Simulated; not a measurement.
**Heat carried by phonons in CaF2 (Fluorite, Fm-3m)**

How well does the lattice of CaF2 (Fluorite) conduct heat?

Experimental results on record:
- thermal conductivity 9.76 W/m/K near room temperature (given in “Predicting the lattice thermal conductivity of solids by solving the Boltzmann transport equation: AFLOW - AAPL an automated, accurate and efficient framework”, 2017, arXiv:1611.05481)

Main program and level: unnamed code; DFT r2SCAN, scalar-relativistic, plane waves, PAW; PAW set soft_1.

**1. Set-up**

Symmetry: Fm-3m, No. 225, cubic system. The conventional cell has a = 5.462 Å, b = 5.462 Å, c = 5.462 Å, α = 90.00°, β = 90.00°, γ = 90.00°. Ca has 8 F at 2.37 Å nearest. F has 4 Ca at 2.37 Å nearest. Farther neighbours and most contacts between anions are not listed.

**2. A first coarse run**

A cheap single point shows whether the cell is a metal or an insulator and how far it is from rest; that sets the k-mesh and the occupations of what follows.

Input file input.yaml:

```yaml
crystal:
  lattice:
    - [0.0, 2.731, 2.731]
    - [2.731, 0.0, 2.731]
    - [2.731, 2.731, 0.0]
  atoms:
    - { symbol: Ca, position: [0.0, 0.0, 0.0] }
    - { symbol: F, position: [0.25, 0.25, 0.25] }
    - { symbol: F, position: [0.75, 0.75, 0.75] }
kpoints:
  mp_grid: { grid: [6, 6, 6] }
hamiltonian:
  xc: r2scan
  pseudopotentials: { kind: paw, paw: { folder: soft_1 } }
scf:
  occupations: { method: gaussian, width: 0.1 }
  lower_state_search: "off"
output:
  forces: true
  stress: true
  eigenvalues: true
```

The run is started by

```bash
$ dft run input.yaml --threads 18 --pin off --max-ram 92160MiB --backend cuda --events-out ev --progress --plain --runs-dir out --max-vram 78GiB
```

Numbers of over 12 decimals in the logs are rounded to 6 here.

Output:

```text
Engine: dft, aarch64-unknown-linux-gnu
Pseudopotentials: kind: paw
Pseudopotential: Ca, paw, valence charge 10, recommended cutoff 500 eV (meta_gga), soft_1/Ca.paw
Pseudopotential: F, paw, valence charge 7, recommended cutoff 500 eV (meta_gga), soft_1/F.paw
Functional definition: r2SCAN
  parameter k0 = 0.174
  parameter k1 = 0.065
  parameter a1 = 4.9479
  exchange = r2scan_x(k0 = k0, k1 = k1, a1 = a1)
  correlation = r2scan_c
device memory: the entry about to start is reckoned to put 0.9 GiB on a device that reports 170.7 GiB free (of which the cap on the GPU budget leaves the run 78.0 GiB)
GPU FFT provider: cuFFT
GPU libraries: cuBLAS 13.8.1, cuFFT 12.4.0, cuSOLVER 12.3.2
GPU matrix products: emulated (plane waves: as basis.precision tells), large ones in fixed point in workspaces of 1.00 GiB
Crystal: 3 atoms, lattice volume = 40.738 Å³
Basis set: ecut = 500 eV, 1037 PW (Γ), exchange–correlation on 120×120×120 points (64 copies of the dense FFT grid, shifted against one another)
Bands: 16, of which v1, the nominal top of the filled ones, is band 12 counted from 1 (11 counted from 0)
Symmetry: 48 space group operations
Space group: Fm-3m (ITA 225), of the structure as read, at distance tolerance 3.4e-5 Å
k-points: 16 of 216
Non-local potential: Ca, projectors of the file, l = 0: 3, l = 1: 2, l = 2: 2
Non-local potential: F, projectors of the file, l = 0: 2, l = 1: 2, l = 2: 1
PAW form: soft (Blöchl's): semilocal exchange-correlation on the pseudo side does not see the compensation charge
PAW frozen core: Ca, regenerated for the run's functional (the file was generated under x = pbe(κ = 0.804, μ = 0.219515), c = pbe(β = 0.066725))
PAW frozen core: F, regenerated for the run's functional (the file was generated under x = pbe(κ = 0.804, μ = 0.219515), c = pbe(β = 0.066725))
PAW one-centre angular grid: Ca, 302 points (default); XC on 160 Gauss nodes
PAW one-centre angular grid: F, 302 points (default); XC on 160 Gauss nodes
Initial density: superposition of atomic densities (chi_scale 0.1, normalization cell, long waves kept (reshape's long-wave potential 0.00 eV rms))
Initial wavefunctions: pseudopotential atomic-orbital guess
GPU buffer pool allocated for 27000 grid points (all kernels)
GPU transforms: local potential and band sums: pruned to the plane-wave sphere, on 30×30×30
Functional: x = r2scan, c = r2scan; τ floored in thin density (d = 2e-4 eV/Å³)
SCF iter   1: F=-3444.142154 eV  HF=-3450.386348 eV  |F-HF|=6.24e0  |Δ(HF+E_count)|=         —  Δρ=1.33e-1  dr2=7.00e0  dr2_τ=1.15e-1  ethr=3.10e-3  ⟨swp⟩=6.3  Hψ=1629  notcnv=0
preconditioner: auto → none  [insulator: Δε(μ)=5.380 eV  Ē_g=17.198 eV  σ=0.100 eV  W_gap=1.00  n_scr=14 (ndim 8)  ℏωp=27.3 eV  f_vac=0.000  D(μ)=0.00/eV (n_scr^D=0)  ε∞_Penn≈3.5]
SCF iter   2: F=-3447.389221 eV  HF=-3448.489704 eV  |F-HF|=1.10e0  |Δ(HF+E_count)|=    1.90e0  Δρ=7.68e-2  dr2=1.56e0  dr2_τ=2.02e-1  ethr=3.10e-3  ⟨swp⟩=3.9  Hψ=802  notcnv=0
SCF iter   3: F=-3448.112631 eV  HF=-3448.090263 eV  |F-HF|=2.24e-2  |Δ(HF+E_count)|=   3.99e-1  Δρ=1.35e-2  dr2=7.12e-2  dr2_τ=8.89e-3  ethr=3.10e-3  ⟨swp⟩=2.2  Hψ=564  notcnv=0
SCF iter   4: F=-3448.118987 eV  HF=-3448.115363 eV  |F-HF|=3.62e-3  |Δ(HF+E_count)|=   2.51e-2  Δρ=4.81e-3  dr2=5.21e-3  dr2_τ=9.73e-4  ethr=2.97e-4  ⟨swp⟩=3.0  Hψ=702  notcnv=0
SCF iter   5: F=-3448.119296 eV  HF=-3448.119438 eV  |F-HF|=1.42e-4  |Δ(HF+E_count)|=   4.08e-3  Δρ=6.03e-4  dr2=1.65e-4  dr2_τ=1.27e-5  ethr=2.17e-5  ⟨swp⟩=2.0  Hψ=474  notcnv=0
SCF iter   6: F=-3448.119389 eV  HF=-3448.119391 eV  |F-HF|=1.71e-6  |Δ(HF+E_count)|=   4.73e-5  Δρ=8.09e-5  dr2=3.32e-6  dr2_τ=1.75e-7  ethr=6.87e-7  ⟨swp⟩=2.0  Hψ=457  notcnv=0
SCF iter   7: F=-3448.119403 eV  HF=-3448.119403 eV  |F-HF|=1.25e-9  |Δ(HF+E_count)|=   1.27e-5  Δρ=7.06e-6  dr2=9.98e-9  dr2_τ=8.42e-9  ethr=4.17e-10  ⟨swp⟩=4.2  Hψ=1474  notcnv=0
SCF iter   8: F=-3448.119403 eV  HF=-3448.119403 eV  |F-HF|=1.48e-9  |Δ(HF+E_count)|=   1.77e-9  Δρ=2.28e-6  dr2=2.00e-9  dr2_τ=2.07e-10  ethr=4.16e-11  ⟨swp⟩=1.4  Hψ=810  notcnv=0
SCF 1 converged in 8 iterations: F = -3448.119403 eV  dr2 = 2.00e-9
  greatest PAW one-centre occupation: 0.995 electrons in one spin orbital (limit 2), on the Ca atom at site 0 (counted from 0), in its partial waves of l = 0
SCF converged after 8 iterations
Free energy (F): -3448.119403 eV
Harris-Foulkes:  -3448.119403 eV  (|F-HF|=1.48e-9)
Internal energy: -3448.119403 eV  (E = F + TS)
E sigma→0 (E₀):  -3448.119403 eV
Fermi energy:    6.729300 eV
--- Per-component energies (eV) ---
  E_band       = -209.276902
  E_kinetic    = 654.539360
  E_local      = -1802.898518  (includes V_loc(G=0)·N_el)
  E_nonlocal   = 262.817158
  E_hartree    = 639.374680
  E_xc         = -281.707364
  E_vxc        = -406.701436  (∫ρ·V_xc dr)
  E_paw        = -1286.571499  (= ΣΔE_a)
  E_vpaw       = -223.254718  (= ΣTr[D̂ρ^β])
  E_aug_tail   = 0.000591  (compensation charges beyond the density's cutoff)
  E_vtau       = 27.470627  (kinetic-family band-sum trace: ∫τ·v_τ [+ j·A + Jᵃ·Aᵃ] dr)
  E_ewald      = -1633.390363
  E_core_change = -0.283449  (= ΣΔE_core)
  E_smearing   = -0.000000  (= −TS)
  E_closure    = 0.000000  (closes the sum)
  Σ components = -3448.119403   (vs F -3448.119403, Δ=0.00e0)
--- Forces (eV/Å), atoms counted from 1 ---
  atom   1  Ca    -0.00000000     0.00000000     0.00000000
  atom   2  F     -0.00000000     0.00000000     0.00000000
  atom   3  F      0.00000000     0.00000000    -0.00000000
  max |Σ_I F_I| component: 8.10e-18 eV/Å
--- Stress (GPa, compression-positive) ---
       -1.031795       0.000000      -0.000000
       -0.000000      -1.031795      -0.000000
       -0.000000       0.000000      -1.031795
  P = ⅓ Tr σ = -1.0318 GPa (-10.318 kbar)
--- Band table (eV; the first three rows and the last of 16) ---
  k-point 0: bands = [... 8 lower, 0.6525, 2.4916, 2.4916, 2.4916, 10.7067, 12.7451, 12.7451, 14.9179]
  k-point 1: bands = [... 8 lower, 0.8655, 2.2026, 2.3706, 2.3706, 11.3735, 12.7932, 12.7932, 14.6757]
  k-point 2: bands = [... 8 lower, 1.2771, 1.7214, 2.0963, 2.0963, 12.6115, 12.8887, 12.8887, 14.3967]
  k-point 15: bands = [... 8 lower, 1.3938, 2.0426, 2.4551, 2.6873, 11.7402, 13.3762, 13.4127, 13.9524]
```

The job ended after 1 s (1 × NVIDIA GB200 with 18 threads of Arm Neoverse V2, shared host; peak memory 1 GiB; 1.8 s of CPU time).

This step gave:

```
pressure          : -1.032 GPa
gap on the k-mesh : 7.956 eV
volume per atom   : 13.58 Å³/atom
```

The start is under -1.0 GPa at this level and looks like an insulator or semiconductor on this mesh.

**3. Relaxation**

Phonons are second derivatives about a minimum, so cell and atoms are relaxed first, inside the symmetry of the start.

input.yaml, the sections that differ from step 2:

```yaml
kpoints:
  mp_grid: { grid: [8, 8, 8] }
scf:
  occupations: { method: gaussian, width: 0.02 }
  lower_state_search: "off"
relax:
  adjacent_minimum: "off"
  f_tol: 0.005
  max_steps: 80
  cell: { stress_tol: 0.05 }
# crystal, hamiltonian, output: as in step 2
```

Output:

```text
[...]
Crystal: 3 atoms, lattice volume = 40.738 Å³
Basis set: ecut = 500 eV, 1037 PW (Γ), exchange–correlation on 120×120×120 points (64 copies of the dense FFT grid, shifted against one another)
Bands: 16, of which v1, the nominal top of the filled ones, is band 12 counted from 1 (11 counted from 0)
Symmetry: 48 space group operations
[...]
k-points: 29 of 512
[...]
SCF iter   1: F=-3444.141830 eV  HF=-3450.386434 eV  |F-HF|=6.24e0  |Δ(HF+E_count)|=         —  Δρ=1.33e-1  dr2=7.00e0  dr2_τ=1.15e-1  ethr=3.10e-3  ⟨swp⟩=6.6  Hψ=3091  notcnv=0
[...]
SCF iter   2: F=-3447.389199 eV  HF=-3448.489684 eV  |F-HF|=1.10e0  |Δ(HF+E_count)|=    1.90e0  Δρ=7.68e-2  dr2=1.56e0  dr2_τ=2.02e-1  ethr=3.10e-3  ⟨swp⟩=3.9  Hψ=1451  notcnv=0
[...]
SCF iter   8: F=-3448.119454 eV  HF=-3448.119454 eV  |F-HF|=1.48e-9  |Δ(HF+E_count)|=   3.42e-9  Δρ=2.07e-6  dr2=1.83e-9  dr2_τ=1.39e-10  ethr=9.64e-11  ⟨swp⟩=2.0  Hψ=1470  notcnv=0
SCF 1 converged in 8 iterations: F = -3448.119454 eV  dr2 = 1.83e-9
[...]
relax step   1: F+E_penalty+E_count = -3448.11945399 eV  Δ(F+E_penalty+E_count) = +0.000e0 eV  max|allowed force component| = 3.469e-18 eV/Å  Δτ_max = 0.0000 Å  P = -1.032 GPa  Ω = 40.738 Å³  (8 SCF iters, dr2 threshold 1.00e-7 eV, accepted)
[...]
Crystal: 3 atoms, lattice volume = 40.324 Å³
Basis set: ecut = 500 eV, 965 PW (Γ), exchange–correlation on 120×120×120 points (64 copies of the dense FFT grid, shifted against one another)
[...]
iter 1 solved again at ethr=1.18e-6 eV; its pass at ethr=3.10e-3 eV (dr2=2.83e-4 eV) is discarded
[...]
SCF iter   2: F=-3448.121321 eV  HF=-3448.121336 eV  |F-HF|=1.48e-5  |Δ(HF+E_count)|=   2.01e-3  Δρ=4.11e-4  dr2=5.08e-5  dr2_τ=5.92e-6  ethr=1.18e-6  ⟨swp⟩=2.0  Hψ=928  notcnv=0
[...]
SCF iter   5: F=-3448.121331 eV  HF=-3448.121331 eV  |F-HF|=6.78e-9  |Δ(HF+E_count)|=   1.62e-7  Δρ=4.44e-6  dr2=3.48e-9  dr2_τ=2.22e-9  ethr=1.25e-9  ⟨swp⟩=5.0  Hψ=2144  notcnv=0
SCF 2 converged in 5 iterations: F = -3448.121331 eV  dr2 = 3.48e-9
relax step   2: F+E_penalty+E_count = -3448.12133100 eV  Δ(F+E_penalty+E_count) = -1.877e-3 eV  max|allowed force component| = 2.737e-17 eV/Å  Δτ_max = 0.0000 Å  P = -0.151 GPa  Ω = 40.324 Å³  energy of the carried Pulay correction = +3.380e-4 eV  (5 SCF iters, dr2 threshold 3.00e-7 eV, accepted)
[...]
Crystal: 3 atoms, lattice volume = 40.253 Å³
[...]
SCF iter   4: F=-3448.121421 eV  HF=-3448.121421 eV  |F-HF|=3.03e-9  |Δ(HF+E_count)|=   2.66e-9  Δρ=7.57e-6  dr2=1.41e-8  dr2_τ=2.54e-9  ethr=2.37e-10  ⟨swp⟩=5.1  Hψ=2208  notcnv=0
SCF 3 converged in 4 iterations: F = -3448.121421 eV  dr2 = 1.41e-8
relax step   3: F+E_penalty+E_count = -3448.12142136 eV  Δ(F+E_penalty+E_count) = -9.036e-5 eV  max|allowed force component| = 3.161e-17 eV/Å  Δτ_max = 0.0000 Å  P = +0.003 GPa  Ω = 40.253 Å³  energy of the carried Pulay correction = +3.958e-4 eV  (4 SCF iters, dr2 threshold 5.70e-8 eV, accepted)
[...]
SCF iter   1: F=-3448.120962 eV  HF=-3448.120962 eV  |F-HF|=2.43e-7  |Δ(HF+E_count)|=         —  Δρ=5.84e-5  dr2=1.46e-7  dr2_τ=4.41e-7  ethr=9.44e-8  ⟨swp⟩=3.2  Hψ=4371  notcnv=0
[...]
SCF iter   2: F=-3448.121014 eV  HF=-3448.121014 eV  |F-HF|=5.31e-8  |Δ(HF+E_count)|=   5.21e-5  Δρ=2.79e-5  dr2=3.92e-8  dr2_τ=5.13e-8  ethr=6.08e-10  ⟨swp⟩=2.0  Hψ=768  notcnv=0
[...]
SCF iter   5: F=-3448.121014 eV  HF=-3448.121014 eV  |F-HF|=9.09e-13  |Δ(HF+E_count)|=  2.46e-11  Δρ=1.90e-7  dr2=4.42e-12  dr2_τ=2.94e-12  ethr=1.00e-12  ⟨swp⟩=5.4  Hψ=1956  notcnv=0
SCF 4 converged in 5 iterations: F = -3448.121014 eV  dr2 = 4.42e-12
relax step   4: F+E_penalty+E_count = -3448.12101388 eV  Δ(F+E_penalty+E_count) = +4.075e-4 eV  max|allowed force component| = 2.891e-17 eV/Å  Δτ_max = 0.0000 Å  P = +0.011 GPa  Ω = 40.253 Å³  stress off target by 1.11e-2 GPa  SCF on the basis re-selected at this cell (its energy is not comparable with the rows above)  (5 SCF iters)
basis re-selected at this cell: Δ(F+E_penalty+E_count) = +4.075e-4 eV, ΔP = +0.008 GPa vs the last step (what re-selecting the basis moved, of the pressure what is left beyond the Pulay correction that the steps carried, after the strain that the cell walked since its last selection, with what the two solves' SCF thresholds leave and, on support functions, any second-order correction that the steps lacked; it is no m [...]
SCF converged after 5 iterations
Free energy (F): -3448.121014 eV
[...]
Internal energy: -3448.121014 eV  (E = F + TS)
E sigma→0 (E₀):  -3448.121014 eV
Fermi energy:    6.879430 eV
[...]
--- Stress (GPa, compression-positive) ---
        0.011145      -0.000000      -0.000000
       -0.000000       0.011145      -0.000000
       -0.000000      -0.000000       0.011145
  P = ⅓ Tr σ = 0.0111 GPa (0.111 kbar)
--- Band table (eV; the first three rows and the last of 29) ---
  k-point 0: bands = [... 8 lower, 0.7296, 2.6046, 2.6046, 2.6046, 10.8933, 12.9080, 12.9080, 15.1305]
  k-point 1: bands = [... 8 lower, 0.8586, 2.4281, 2.5332, 2.5332, 11.2907, 12.9373, 12.9373, 14.9755]
  k-point 2: bands = [... 8 lower, 1.1636, 2.0538, 2.3506, 2.3506, 12.1934, 13.0076, 13.0076, 14.7190]
  k-point 28: bands = [... 8 lower, 1.8115, 1.8115, 2.5931, 2.7704, 11.9909, 13.4841, 13.8028, 13.8028]
--- Relaxed structure (3 steps of the walk, 3 accepted, 1 SCFs on fresh bases) ---
  F+E_penalty+E_count = -3448.12101388 eV   max|allowed force component| = 2.891e-17 eV/Å   (the final SCF, on the basis selected at the relaxed cell)
  cell:  # Å, volume = 40.2535 Å³
    - [0, 2.720140, 2.720140]
    - [2.720140, 0, 2.720140]
    - [2.720140, 2.720140, 0]
  atoms:
    - { symbol: Ca, position: [0, 0, 0] }
    - { symbol: F, position: [0.250000, 0.250000, 0.250000] }
    - { symbol: F, position: [0.750000, 0.750000, 0.750000] }
```

Wall time 2.6 s (1 × NVIDIA GB200 with 18 threads); peak memory 1.1 GiB.

Relaxation path:

```
step  energy less that of the first step (eV)  largest force component (eV/Å)  pressure (GPa)  volume (Å³)
   1                                   0.0000                          0.0000           -1.03        40.74
   2                                  -0.0019                          0.0000           -0.15        40.32
   3                                  -0.0020                          0.0000            0.00        40.25
  4*                                  -0.0016                          0.0000            0.01        40.25
```

Relaxation steps marked * repeat the geometry before them on a plane-wave basis chosen anew for their cell, so energy and pressure can jump there.

The run keeps the 48 symmetry operations that it works with, so distortions that break them were not tested.

```csv
"conventional cell, symmetrised",before,after,change
a (Å),5.462,5.440,-0.4 %
b (Å),5.462,5.440,-0.4 %
c (Å),5.462,5.440,-0.4 %
volume (Å³/atom),13.58,13.42,-1.2 %
```

The relaxed structure:

```xyz
3
Lattice="0.0000 2.7201 2.7201 2.7201 0.0000 2.7201 2.7201 2.7201 0.0000" Properties=species:S:1:pos:R:3 pbc="T T T"
Ca    0.0000    0.0000    0.0000
F     1.3601    1.3601    1.3601
F     4.0802    4.0802    4.0802
```

Numbers from this step:

| Property | Result |
| --- | --- |
| pressure | 0.01114 GPa |
| gap on the k-mesh | 8.028 eV |
| volume per atom | 13.42 Å³/atom |

The relaxation ends with a pressure of 0.01 GPa.

**4. Relaxing to small residual forces and stress**

The relaxation is repeated with tighter thresholds on force and stress, since phonons are sensitive to what is left; a change of mesh or smearing in the input moves the cell too.

input.yaml, the sections that differ from step 3:

```yaml
crystal:
  lattice:
    - [0.0, 2.7201395411, 2.7201395411]
    - [2.7201395411, 0.0, 2.7201395411]
    - [2.7201395411, 2.7201395411, 0.0]
  atoms:
    - { symbol: Ca, position: [0.0, 0.0, 0.0] }
    - { symbol: F, position: [0.25, 0.25, 0.25] }
    - { symbol: F, position: [0.75, 0.75, 0.75] }
kpoints:
  mp_grid: { grid: [9, 9, 9] }
scf:
  occupations: { method: fixed }
  lower_state_search: "off"
relax:
  adjacent_minimum: "off"
  f_tol: 0.001
  max_steps: 60
  cell: { stress_tol: 0.01 }
# hamiltonian, output: as in step 3
```

Output:

```text
[...]
Crystal: 3 atoms, lattice volume = 40.253 Å³
Basis set: ecut = 500 eV, 965 PW (Γ), exchange–correlation on 120×120×120 points (64 copies of the dense FFT grid, shifted against one another)
Bands: 16, of which v1, the nominal top of the filled ones, is band 12 counted from 1 (11 counted from 0)
Symmetry: 48 space group operations
[...]
k-point 34: bands = [... 8 lower, 1.6856, 1.9182, 2.5817, 2.7223, 12.0041, 13.4691, 13.7511, 13.9045]
--- Relaxed structure (2 steps of the walk, 2 accepted, 1 SCFs on fresh bases) ---
[...]
cell:  # Å, volume = 40.2579 Å³
    - [0, 2.720238, 2.720238]
    - [2.720238, 0, 2.720238]
    - [2.720238, 2.720238, 0]
  atoms:
    - { symbol: Ca, position: [0, 0, 0] }
    - { symbol: F, position: [0.25, 0.25, 0.25] }
    - { symbol: F, position: [0.75, 0.75, 0.75] }
[key lines of the parts left out:]
SCF converged after 4 iterations
Free energy (F): -3448.120959 eV
Fermi energy:    2.846217 eV
P = ⅓ Tr σ = 0.0016 GPa (0.016 kbar)
```

Wall time 2 s (1 × NVIDIA GB200 with 18 threads); peak memory 1.1 GiB; 4.4 s of CPU time.

Little changed from the start: no atom moved by 0.005 Å and no cell edge by 0.1 %.

Numbers from this step:

| Quantity | Value |
| --- | --- |
| pressure | 0.001638 GPa |
| gap on the k-mesh | 8.045 eV |

The residual pressure is 0.0016 GPa, small enough for phonons.

**5. An input with a fault**

This input was changed on purpose, to see how the program answers.

Input file input.yaml:

```yaml
crystal:
  lattice:
    - [0.0, 2.7202378073, 2.7202378073]
    - [2.7202378073, 0.0, 2.7202378073]
    - [2.7202378073, 2.7202378073, 0.0]
  atoms:
    - { symbol: Ca, position: [0.0, 0.0, 0.0] }
    - { symbol: F, position: [0.25, 0.25, 0.25] }
    - { symbol: F, position: [0.75, 0.75, 0.75] }
kpoints:
  mp_grid: { grid: [8, 8, 8] }
hamiltonian:
  xc: r2scan
  pseudopotentials: { kind: paw, paw: { folder: soft_1 } }
scf:
  occupations: { method: fixed }
  lower_state_search: "off"
  max_iter: 60
output:
  eigenvalues: true
phonons:
  supercell: [2, 2, 2]
  dielectric: false
  lattice_thermal_conductivity:
    qmesh: [11, 11, 11]
    temperatures: [300]
    isotope_mass_variance: [{ species: Ca, variance: 0.0002976 }, { species: F, variance: 0.0 }]
```

Output:

```text
Error: invalid value for `phonons.lattice_thermal_conductivity`: set without third_order — the Boltzmann solve scatters phonons through the third-order force constants, which that block's batch computes; add phonons.third_order (supercell and pair_cutoff), or remove lattice_thermal_conductivity
```

It took 0.03 s on 18 threads; peak memory 0.035 GiB.

The input was rejected at the start.

The program's message: “Error: invalid value for `phonons.lattice_thermal_conductivity`: set without third_order — the Boltzmann solve scatters phonons through the third-order force constants, which that block's batch comput …”

The fault put into the input: a conductivity without third-order constants.

[end of part 1 of 3]

[Logs are printed without paths, hosts, clocks, repeated set-up lines and the standing remarks that a program may print on its own settings, such as how far it seeks lower states.]

[Hosts, paths, dates, database ids (printed as entryN), source tags and the programs' standing remarks are cut or masked in the printed files.]

[A step with changed settings may run another functional than the one named; its input shows which.]
